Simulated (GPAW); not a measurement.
# Quasiparticle renormalisation factor of zinc-blende ZnSe from its valence density and ε∞

## What is wanted

A quasiparticle correction to a band edge is the self-energy shift at the Kohn-Sham energy, multiplied by $Z = 1/(1-\Sigma')$, where $\Sigma'$ is the energy slope of the self-energy. A relative error in $Z$ passes in full into that correction. The same factor gives the share of a photoemission line that stays in the main peak. This memo estimates $Z$ for ZnSe near the gap from the valence density and $\varepsilon_\infty$ alone, to see whether so little input is enough.

## Model

The first approximation gives the screened interaction one pole at each wavenumber:

$$\varepsilon^{-1}(q,\omega)-1=\frac{\omega_p^2}{\omega^2-\tilde\omega_q^2},\qquad \tilde\omega_q=\frac{\omega_p}{\sqrt{1-1/\varepsilon(q)}}$$

The numerator satisfies the sum rule for the valence electrons, and the static limit fixes the pole. The second approximation is a homogeneous static screening,

$$\varepsilon(q)=1+\left[\frac{1}{\varepsilon_\infty-1}+\frac{q^2}{q_{TF}^2}+\left(\frac{R_q}{\hbar\omega_p}\right)^2\right]^{-1},\qquad R_q=\frac{\hbar^2q^2}{2m_0}$$

which returns $\varepsilon_\infty$ at $q=0$ and free-electron recoil at large $q$.

The correlation self-energy then has poles at $\varepsilon'-\hbar\tilde\omega_q$ for filled states and $\varepsilon'+\hbar\tilde\omega_q$ for empty ones, each with weight $v(q)(1-1/\varepsilon)\hbar\tilde\omega_q/2$. Both kinds give a negative slope. The third approximation replaces every distance $|\varepsilon'-\varepsilon|$ by $R_q$, so that the sum over states closes to one. With $v(q)\propto 1/q^2$ cancelling the $q^2$ of the volume element,

$$-\Sigma'=\frac{2}{\pi}\,\frac{e^2}{4\pi\varepsilon_0}\int_0^\infty f(q)\,dq,\qquad f(q)=\frac{(1-1/\varepsilon(q))\,\hbar\tilde\omega_q}{2(\hbar\tilde\omega_q+R_q)^2}$$

## Data

The starting structure came from the Crystallography Open Database. The Kohn-Sham gap is listed for judging the reference and does not enter the estimate.

| quantity | symbol | value | unit | origin |
| --- | --- | --- | --- | --- |
| volume of the cell | $V$ | 45.51 | Å³ | from the cell |
| valence electrons in the cell: 1 Zn × 2 + 1 Se × 6 (filled d shells not counted) | $N$ | 8 | – | counted from the periodic table |
| origin of the cell | $\text{cell}$ | measured (diffraction) | – | structure |
| k-point mesh of the calculation | $\mathbf{k}$ | 4×4×4 | – | setting of the run |
| electronic dielectric constant with local fields from a separate response run (16×16×16 mesh), mean | $\varepsilon_\infty$ | 7.363 | – | computed [1] |
| Kohn-Sham gap on the mesh | $E_g$ | 1.045 | eV | computed [2] |
| frequency treatment of the reference | $\omega$ | full frequency, Hilbert transform | – | setting of the run |

[1] Computed: GPAW 26.7.0, DFT, LDA, plane-wave PAW (GPAW data sets), scalar-relativistic, linear-response TDDFT, optical limit.

[2] Computed: GPAW 26.7.0, G0W0 on LDA, plane waves, PAW.

Constants: $\hbar^2/2m_0$ = 3.81 eV Å²; $e^2/4\pi\varepsilon_0$ = 14.4 eV Å; $a_B$ = 0.52918 Å.

## Working

The valence density is

$$n=\frac{N}{V}=\frac{8}{45.51\ \text{Å}^3}=0.1758\ \text{Å}^{-3}$$

The free-electron plasma energy follows:

$$\hbar\omega_p=\sqrt{8\pi n\,\frac{e^2}{4\pi\varepsilon_0}\,\frac{\hbar^2}{2m_0}}=\sqrt{8\pi\times0.1758\times14.4\times3.81}\ \text{eV}=15.57\ \text{eV}$$

The Thomas-Fermi wavenumber is

$$q_{TF}=\sqrt{\frac{4(3\pi^2n)^{1/3}}{\pi a_B}}=\sqrt{\frac{4\times(5.205)^{1/3}}{1.662}}\ \text{Å}^{-1}=2.042\ \text{Å}^{-1}$$

The integral is done by the midpoint rule, with nine intervals of 0.5 Å⁻¹ starting at zero. At $q=0.75$ Å⁻¹ the recoil is 2.14 eV, and

$$\varepsilon=1+\left[\frac{1}{7.363-1}+\frac{0.75^2}{2.042^2}+\frac{2.14^2}{15.57^2}\right]^{-1},\qquad \frac1\varepsilon=0.237$$

$$\hbar\tilde\omega_q=\frac{15.57}{\sqrt{1-0.237}}\ \text{eV}=17.8\ \text{eV},\qquad f=\frac{(1-0.237)\times17.8}{2(17.8+2.14)^2}\ \text{eV}^{-1}=0.0171\ \text{eV}^{-1}$$

The other rows are found in the same way.

model screening and integrand at the centres of intervals of 0.5 1/Å (from the model's formulas):

| q (1/Å) | 1/ε | ħω̃ (eV) | recoil (eV) | integrand (1/eV) |
| --- | --- | --- | --- | --- |
| 0.25 | 0.147 | 16.9 | 0.238 | 0.0246 |
| 0.75 | 0.237 | 17.8 | 2.14 | 0.0171 |
| 1.25 | 0.404 | 20.2 | 5.95 | 0.00881 |
| 1.75 | 0.592 | 24.4 | 11.7 | 0.00383 |
| 2.25 | 0.744 | 30.8 | 19.3 | 0.00157 |
| 2.75 | 0.844 | 39.4 | 28.8 | 6.60×10⁻⁴ |
| 3.25 | 0.904 | 50.3 | 40.2 | 2.95×10⁻⁴ |
| 3.75 | 0.939 | 63.0 | 53.6 | 1.41×10⁻⁴ |
| 4.25 | 0.960 | 77.8 | 68.8 | 7.24×10⁻⁵ |

The last column adds up to $\sum f=0.0570$ eV⁻¹; adding the rounded entries can change the final digit by one. The last row is only about a thousandth of the sum, so the range is long enough. Multiplying by the interval width gives

$$-\Sigma'=\frac{2\times14.4}{\pi}\times0.0570\times0.5=0.261$$

The units eV Å, eV⁻¹ and Å⁻¹ cancel, as they must for a slope. Then

$$Z=\frac{1}{1+0.261}=0.793$$

The weight missing from the main peak goes into satellites. In the long-wave limit the model puts the plasmon satellite below a valence peak by

$$\hbar\tilde\omega_0=\frac{15.57}{\sqrt{1-1/7.363}}\ \text{eV}=16.7\ \text{eV}$$

## Comparison with a full-frequency calculation

The reference is a computed G₀W₀ result on LDA states, not a measurement.

| quantity | this estimate | held against | unit | estimate less reference |
| --- | --- | --- | --- | --- |
| Z, against G₀W₀ at the valence-band top | 0.793 | 0.754 (a) | – | +0.039 (+5.2 %) |
| Z, against the conduction-band bottom | 0.793 | 0.771 (a) | – | +0.022 (+2.9 %) |
| slope, against the mean of the two edges | 0.261 | 0.312 (a) | – | −0.0510 (−16.3 %) |

(a) Full calculation, as in [2].

The slope is the sharper test: it is 16.3 % too small, while the added one in $1/(1-\Sigma')$ reduces the miss in $Z$ to 5.2 % at the valence top and 2.9 % at the conduction bottom. A homogeneous model has one $Z$ for both edges and cannot give their difference.

**The single pole.** This cause has a definite sign at long waves, where recoil is negligible. Let the static screening be shared among poles $\omega_i$ with fractions $a_i$. The valence sum rule fixes $\sum a_i\omega_i^2=\tilde\omega_q^2$, while the slope is proportional to $\sum a_i/\omega_i$. Because $x^{-1/2}$ is convex, that sum is never below $1/\tilde\omega_q$. One pole therefore gives the smallest slope, and real interband excitations below the plasmon lower $Z$. That they supply most of the miss is a conjecture, but the sign is right.

**The zinc 3d shell.** It is shallow and is left out of $n$. The reference run treats it as valence, so there it adds screening at large $q$. The rows from 1.75 Å⁻¹ upward hold only about a tenth of the sum, so even half as much again there would supply less than a third of the missing slope.

**The recoil energy.** At 1.25 Å⁻¹ it is nearly a third of the pole energy, so replacing the real band distances by it matters. The sign is open: a spread of distances raises the slope, while filled states lying below the edge can increase the mean distance.

## Answer and its doubt

The model gives $Z$ close to 0.8, probably a few hundredths too high. For a self-energy shift of about 1 eV this is an error of at most about 0.04 eV against the reference, good enough for a first correction, though the model cannot give the difference in $Z$ between the two edges.

The input $\varepsilon_\infty$ adds little doubt. At long waves the slope varies as $(1-1/\varepsilon_\infty)^{3/2}/\omega_p$. LDA tends to overestimate $\varepsilon_\infty$ in such semiconductors; lowering it by a fifth would raise $Z$ by about 0.01 at most.

The reference has a doubt of its own. Its starting gap of 1.045 eV is well below the measured gap of ZnSe, which puts interband excitations too low and probably makes its $Z$ somewhat too small. Its 4×4×4 mesh is also coarse, with an effect of unknown sign.

## What to calculate next

The first improvement is to replace the single pole by a computed loss function $-\mathrm{Im}\,\varepsilon^{-1}(q,\omega)$, which should lower the model's $Z$ towards the reference. Beyond that, a GW calculation with updated band energies in the screening, on a denser mesh, would correct the reference itself. The wider gap should raise its $Z$, while the shift from the denser mesh has to be found by convergence.

Wall times in the study that this comes from, which may hold more runs than are used here (GPAW, LDA, ZnSe, 2 atoms), on shared hosts:

| run | k-mesh | cutoff | bands | screening cutoff | frequencies | local-field cutoff | hardware | wall time |
| --- | --- | --- | --- | --- | --- | --- | --- | --- |
| states at fixed density | 4×4×4 | 600 eV | 154 | – | – | – | 4 MPI ranks of Arm Neoverse V1 | 12 s |
| G0W0 | 4×4×4 | 600 eV | 144 | 125 eV | full frequency | – | 4 MPI ranks of Arm Neoverse V1 | 59 s |
| SCF | 7×7×7 | 450 eV | – | – | – | – | 1 thread of Intel Xeon Platinum 8259CL at 2.50GHz (Skylake/Cascade Lake) | 5.6 s |
| states at fixed density | 16×16×16 | 450 eV | – | – | – | – | 1 thread of Intel Xeon Platinum 8259CL at 2.50GHz (Skylake/Cascade Lake) | 2.9 min |
| dielectric function | 16×16×16 | 450 eV | – | – | – | 60 eV | 1 thread of Intel Xeon Platinum 8259CL at 2.50GHz (Skylake/Cascade Lake) | 16 s |

Each time is that of one step. Some steps read the files of earlier runs, which need not all be listed here.
